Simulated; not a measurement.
# Be5Pd after a short run at 300 K: unfolded bands, part 3 of 3

Wanted: the spectral function A(k,E) of Be5Pd after a short run at 300 K along the parent's path. Spin–orbit coupling is left out of the bands unless a step names it.

DFT, LDA, plane-wave PAW, default files, scalar-relativistic.

So far. Step 3 (Effective bands): The DOS rests on a finite mesh, so a small value at the Fermi level is uncertain. At the Fermi level the DOS is 3.59 states/eV a cell.

## (4) The host crystal

System of this step: Be5Pd. The structure is cubic, space group F-43m (No. 216). The conventional cell has a = 5.976 Å, b = 5.976 Å, c = 5.976 Å, α = 90.00°, β = 90.00°, γ = 90.00°. Nearest to Pd lie 16 Be at 2.48 to 2.59 Å. Nearest to Be lie 9 Be at 2.11 to 2.48 Å and 3 Pd at 2.48 Å. Nearest to Be lie 12 Be at 2.48 Å and 4 Pd at 2.59 Å. Farther neighbours are not listed.

The perfect host is the reference for the supercell.

The input, input.yaml:

```yaml
crystal:
  lattice:
    - [0.0, 2.9879166363, 2.9879166363]
    - [2.9879166363, 0.0, 2.9879166363]
    - [2.9879166363, 2.9879166363, 0.0]
  atoms:
    - { symbol: Pd, position: [0.0, 0.0, 0.0] }
    - { symbol: Be, position: [0.37538555, 0.37538555, 0.37538555] }
    - { symbol: Be, position: [0.87384335, 0.37538555, 0.37538555] }
    - { symbol: Be, position: [0.37538555, 0.37538555, 0.87384335] }
    - { symbol: Be, position: [0.37538555, 0.87384335, 0.37538555] }
    - { symbol: Be, position: [0.75, 0.75, 0.75] }
kpoints:
  mp_grid: { grid: [12, 12, 12] }
  band_path:
    path:
      - [[0.0, 0.0, 0.0], [-0.5, -0.5, 0.0], [-0.375, -0.375, 0.25]]
      - [[-0.375, 0.0, 0.375], [0.0, 0.0, 0.0], [0.0, 0.0, 0.5], [-0.5, -0.25, 0.25], [-0.5, -0.5, 0.0]]
    npoints: 11
scf:
  occupations: { method: fermi_dirac, width: 0.05 }
  n_extra_bands: 12
hamiltonian:
  xc: lda
  pseudopotentials: { kind: paw }
output:
  forces: true
  stress: true
  dos:
    projected: true
    de: 0.05
    e_range: [-30, 12]
    nscf_kmesh: { grid: [16, 16, 16] }
  fatbands: true
```

On the command line:

```console
$ dft run input.yaml --threads 8 --pin off --max-ram 12288MiB --backend cpu --events-out ev --progress --plain --runs-dir out
```

Numbers of over 12 decimals in the logs are rounded to 6 here.

What it wrote:

```text
[...]
Crystal: 6 atoms, lattice volume = 53.350 Å³
Basis set: ecut = 420 eV, 1037 PW (Γ)
Bands: 26, of which v1, the nominal top of the filled ones, is band 14 counted from 1 (13 counted from 0)
Symmetry: 24 space group operations
[...]
k-points: 72 of 1728 (time reversal used)
[...]
SCF iter   1: F=—  HF=-7287.784591 eV  |F-HF|=—  |Δ(HF+E_count)|=         —  Δρ=1.26e-2  dr2=8.35e-2  ethr=1.77e-3  ⟨swp⟩=5.8  Hψ=8719  notcnv=0  defer=94
[...]
SCF iter   6: F=-7287.766730 eV  HF=-7287.766730 eV  |F-HF|=1.92e-9  |Δ(HF+E_count)|=   5.45e-8  Δρ=2.14e-6  dr2=3.10e-9  ethr=3.57e-10  ⟨swp⟩=8.4  Hψ=7168  notcnv=0
SCF 1 converged in 6 iterations: F = -7287.766730 eV  dr2 = 3.10e-9
[...]
SCF converged after 6 iterations
Free energy (F): -7287.766730 eV
[...]
Internal energy: -7287.760052 eV  (E = F + TS)
E sigma→0 (E₀):  -7287.763391 eV
Entropy (-TS):   -0.006678 eV (-1.113 meV/atom)
Fermi energy:    11.347652 eV
[...]
--- Forces (eV/Å), atoms counted from 1 ---
  atom   1  Pd    -0.00000000    -0.00000000     0.00000000
  atom   2  Be    -0.04410952    -0.04410952    -0.04410952
  atom   3  Be    -0.04410952     0.04410952     0.04410952
  atom   4  Be     0.04410952     0.04410952    -0.04410952
  atom   5  Be     0.04410952    -0.04410952     0.04410952
  atom   6  Be     0.00000000     0.00000000    -0.00000000
  max |Σ_I F_I| component: 3.01e-17 eV/Å
--- Stress (GPa, compression-positive) ---
       -6.926110      -0.000000       0.000000
       -0.000000      -6.926110       0.000000
        0.000000       0.000000      -6.926110
  P = ⅓ Tr σ = -6.9261 GPa (-69.261 kbar)
--- Band table (eV; the first three rows and the last of 72) ---
  k-point 0: bands = [... 10 lower, 7.7199, 11.2237, 11.2237, 11.2237, 14.5669, 14.5669, 14.5669, 14.5692, ... 8 higher]
  k-point 1: bands = [... 10 lower, 7.7337, 10.7842, 11.1878, 11.1878, 14.3530, 14.3530, 14.5635, 15.0606, ... 8 higher]
  k-point 2: bands = [... 10 lower, 7.7442, 9.9385, 11.0512, 11.0512, 13.9530, 13.9530, 14.5786, 16.0228, ... 8 higher]
  k-point 71: bands = [... 10 lower, 7.4781, 7.5520, 8.3206, 11.1250, 11.5122, 14.9975, 15.1627, 17.9616, ... 8 higher]
```

Wall time 3.5 s (8 threads of Arm Neoverse V2, shared host); peak memory 0.47 GiB.

Numbers from this step:

| Property | Result |
| --- | --- |
| free energy | -7287.7667 eV |
| energy at zero smearing | -7287.7634 eV |
| smearing term TS | 0.006678 eV |
| symmetry operations | 24 |
| pressure | -6.926 GPa |
| share of occupied states in no projected shell | 0.2113 of the occupied states in the window |
| DOS at the Fermi level | 0.9188 states/eV/cell |

The electronic bands at the labelled points (eV, zero at the Fermi level; # counts the bands kept):

| point | #7 | #8 | #9 | #10 | #11 | #12 | #13 | #14 |
| --- | --- | --- | --- | --- | --- | --- | --- | --- |
| Γ | -3.63 | -0.13 | -0.13 | -0.13 | 3.21 | 3.21 | 3.21 | 3.22 |
| 0.45 of the way | -3.08 | -1.71 | -1.71 | -1.17 | 0.45 | 4.95 | 5.10 | 5.13 |
| X | -4.00 | -3.72 | -3.72 | -1.98 | -0.20 | 5.55 | 6.31 | 6.31 |
| 0.45 of the way | -3.92 | -3.45 | -3.41 | -1.73 | -0.08 | 4.93 | 5.58 | 6.58 |
| U | -3.70 | -3.41 | -2.70 | -1.57 | 0.77 | 3.81 | 4.51 | 6.44 |
| jump to K | -3.70 | -3.41 | -2.70 | -1.57 | 0.77 | 3.81 | 4.51 | 6.44 |
| 0.55 of the way | -3.44 | -2.18 | -1.88 | 0.25 | 1.12 | 2.92 | 3.77 | 5.11 |
| Γ | -3.63 | -0.13 | -0.13 | -0.13 | 3.21 | 3.21 | 3.21 | 3.22 |
| 0.45 of the way | -3.65 | -1.98 | -0.49 | -0.49 | 2.36 | 2.36 | 3.27 | 5.15 |
| L | -4.17 | -2.74 | -1.41 | -1.41 | 2.09 | 2.09 | 3.63 | 5.78 |
| 0.45 of the way | -4.04 | -2.55 | -2.45 | -1.59 | 1.93 | 2.80 | 3.96 | 5.49 |
| W | -3.88 | -3.80 | -3.03 | -0.23 | 0.16 | 3.65 | 3.81 | 6.61 |
| 0.45 of the way | -3.92 | -3.77 | -3.10 | -1.09 | -0.01 | 4.37 | 4.73 | 6.54 |
| X | -4.00 | -3.72 | -3.72 | -1.98 | -0.20 | 5.55 | 6.31 | 6.31 |

Of the projections kept (Pd d, Be s, not projected), the largest for each band there; the rest of the weight can lie on other orbitals:

| point | #7 | #8 | #9 | #10 | #11 | #12 | #13 | #14 |
| --- | --- | --- | --- | --- | --- | --- | --- | --- |
| Γ | not projected 0.94 | not projected 0.82 | not projected 0.82 | not projected 0.82 | not projected 0.73 | not projected 0.73 | not projected 0.73 | Be s 0.83 |
| X | Pd d 0.90 | Be s 0.73 | Be s 0.73 | not projected 0.41 | Be s 0.43 | not projected 1.00 | not projected 1.00 | not projected 1.00 |
| U | Pd d 0.83 | Pd d 0.70 | Be s 0.50 | not projected 0.50 | not projected 0.83 | not projected 0.95 | not projected 0.81 | not projected 0.86 |
| K | Pd d 0.83 | Pd d 0.70 | Be s 0.50 | not projected 0.50 | not projected 0.83 | not projected 0.95 | not projected 0.81 | not projected 0.86 |
| Γ | not projected 0.94 | not projected 0.82 | not projected 0.82 | not projected 0.82 | not projected 0.73 | not projected 0.73 | not projected 0.73 | Be s 0.83 |
| L | Pd d 0.97 | Be s 0.42 | not projected 0.92 | not projected 0.92 | Be s 0.53 | Be s 0.53 | not projected 0.72 | not projected 0.82 |

Recipe: projected DOS times atomic cross section and asymmetry factor (linear light, 0° from the polarisation), occupied states only, Fermi edge at 77 K, a Lorentzian width of 0.1 eV growing by 0.08 eV per eV of binding energy, and a resolution of 0.6 eV. Curves are cut 10 eV under the photon energy, above any shell that the free atom's threshold puts out of reach, or at the lower edge of the window: 11.2 eV at 21.2 eV, 11.8 eV at 60 eV, 11.8 eV at 1486.7 eV, 11.8 eV at 5414.7 eV and 11.8 eV at 5950 eV. Matrix elements of the solid and inelastic losses aren't modelled, nor non-dipole terms, which matter above 3 keV.

How the area divides among the shells (%):

| shell | 21.2 eV | 60 eV | 1486.7 eV | 5414.7 eV | 5950 eV |
| --- | --- | --- | --- | --- | --- |
| Pd 4d | 59.3 | 87.5 | 97.3 | 95.5 | 95.1 |
| Be 2s | 30.9 | 11.6 | 2.3 | 3.1 | 3.3 |
| Be 2p* | 9.6 | 0.9 | 0.0 | 0.0 | 0.0 |

At this lattice the functional leaves a pressure of -6.9 GPa, which narrows the bands against the functional's own equilibrium. At the Fermi level the DOS is 0.92 states/eV a cell.

## (5) Outcome

```json
{
  "least gap of the main run, on its meshes and path": "under 0.05 eV or none",
  "weight of the stored levels near the edges (6 eV each way at most) held by levels of under half a state": "29 %, in 18.2 levels a point",
  "strongest listed peak within 13 eV of the zero, at 1486.7 eV": "4.2 eV binding, mostly Pd 4d",
  "strongest listed peak within 13 eV of the zero, at 21.2 eV": "4.2 eV binding, mostly Pd 4d",
  "Pd 4d centre of the filled part": "-4.47 eV (9.5 states an atom)"
}
```

What this shows: In Be5Pd after a short run at 300 K, 52 % of the unfolded weight of the stored levels near the edges (6 eV each way at most) lies in levels of weight 0.8 or more, which follow one band of the small cell, and 29 % in levels under 0.5 (counting the strongest levels, 40 or so a point); close or degenerate levels can share a band's weight without a visible splitting, and the cell has no clear gap on its mesh. At 21.2 eV the valence spectrum has its highest listed peaks within 10.8 eV at 2.6 eV (Pd 4d) and 4.2 eV (Pd 4d). At 1486.7 eV the valence spectrum has its highest listed peaks within 11.7 eV at 2.8 eV (Pd 4d) and 4.2 eV (Pd 4d). The shell named is the one with most of the intensity, cross sections included, not always the one with most states there. The structure comes from a computed Materials Project entry, not from a measurement. Spin–orbit coupling is left out, which matters for the heavy atoms here. Point labels of the unfolded spectra are those of the small cell's ideal zone; band tables of other cells use their own zones, and a strained cell shifts the points a little. One cell of 24 atoms and one direction of each star were sampled; over many such cells the split levels would merge into broadened bands.

[Logs are printed without paths, hosts, clocks, repeated set-up lines and the standing remarks that a program may print on its own settings, such as how far it seeks lower states.]

[Hosts, paths, dates, database ids (printed as entryN), source tags and the programs' standing remarks are cut or masked in the printed files.]

[Maps of the electrostatic potential energy from the program leave out the sawtooth potential of an applied field or a dipole correction, so their vacuum need not be flat; work functions include it.]
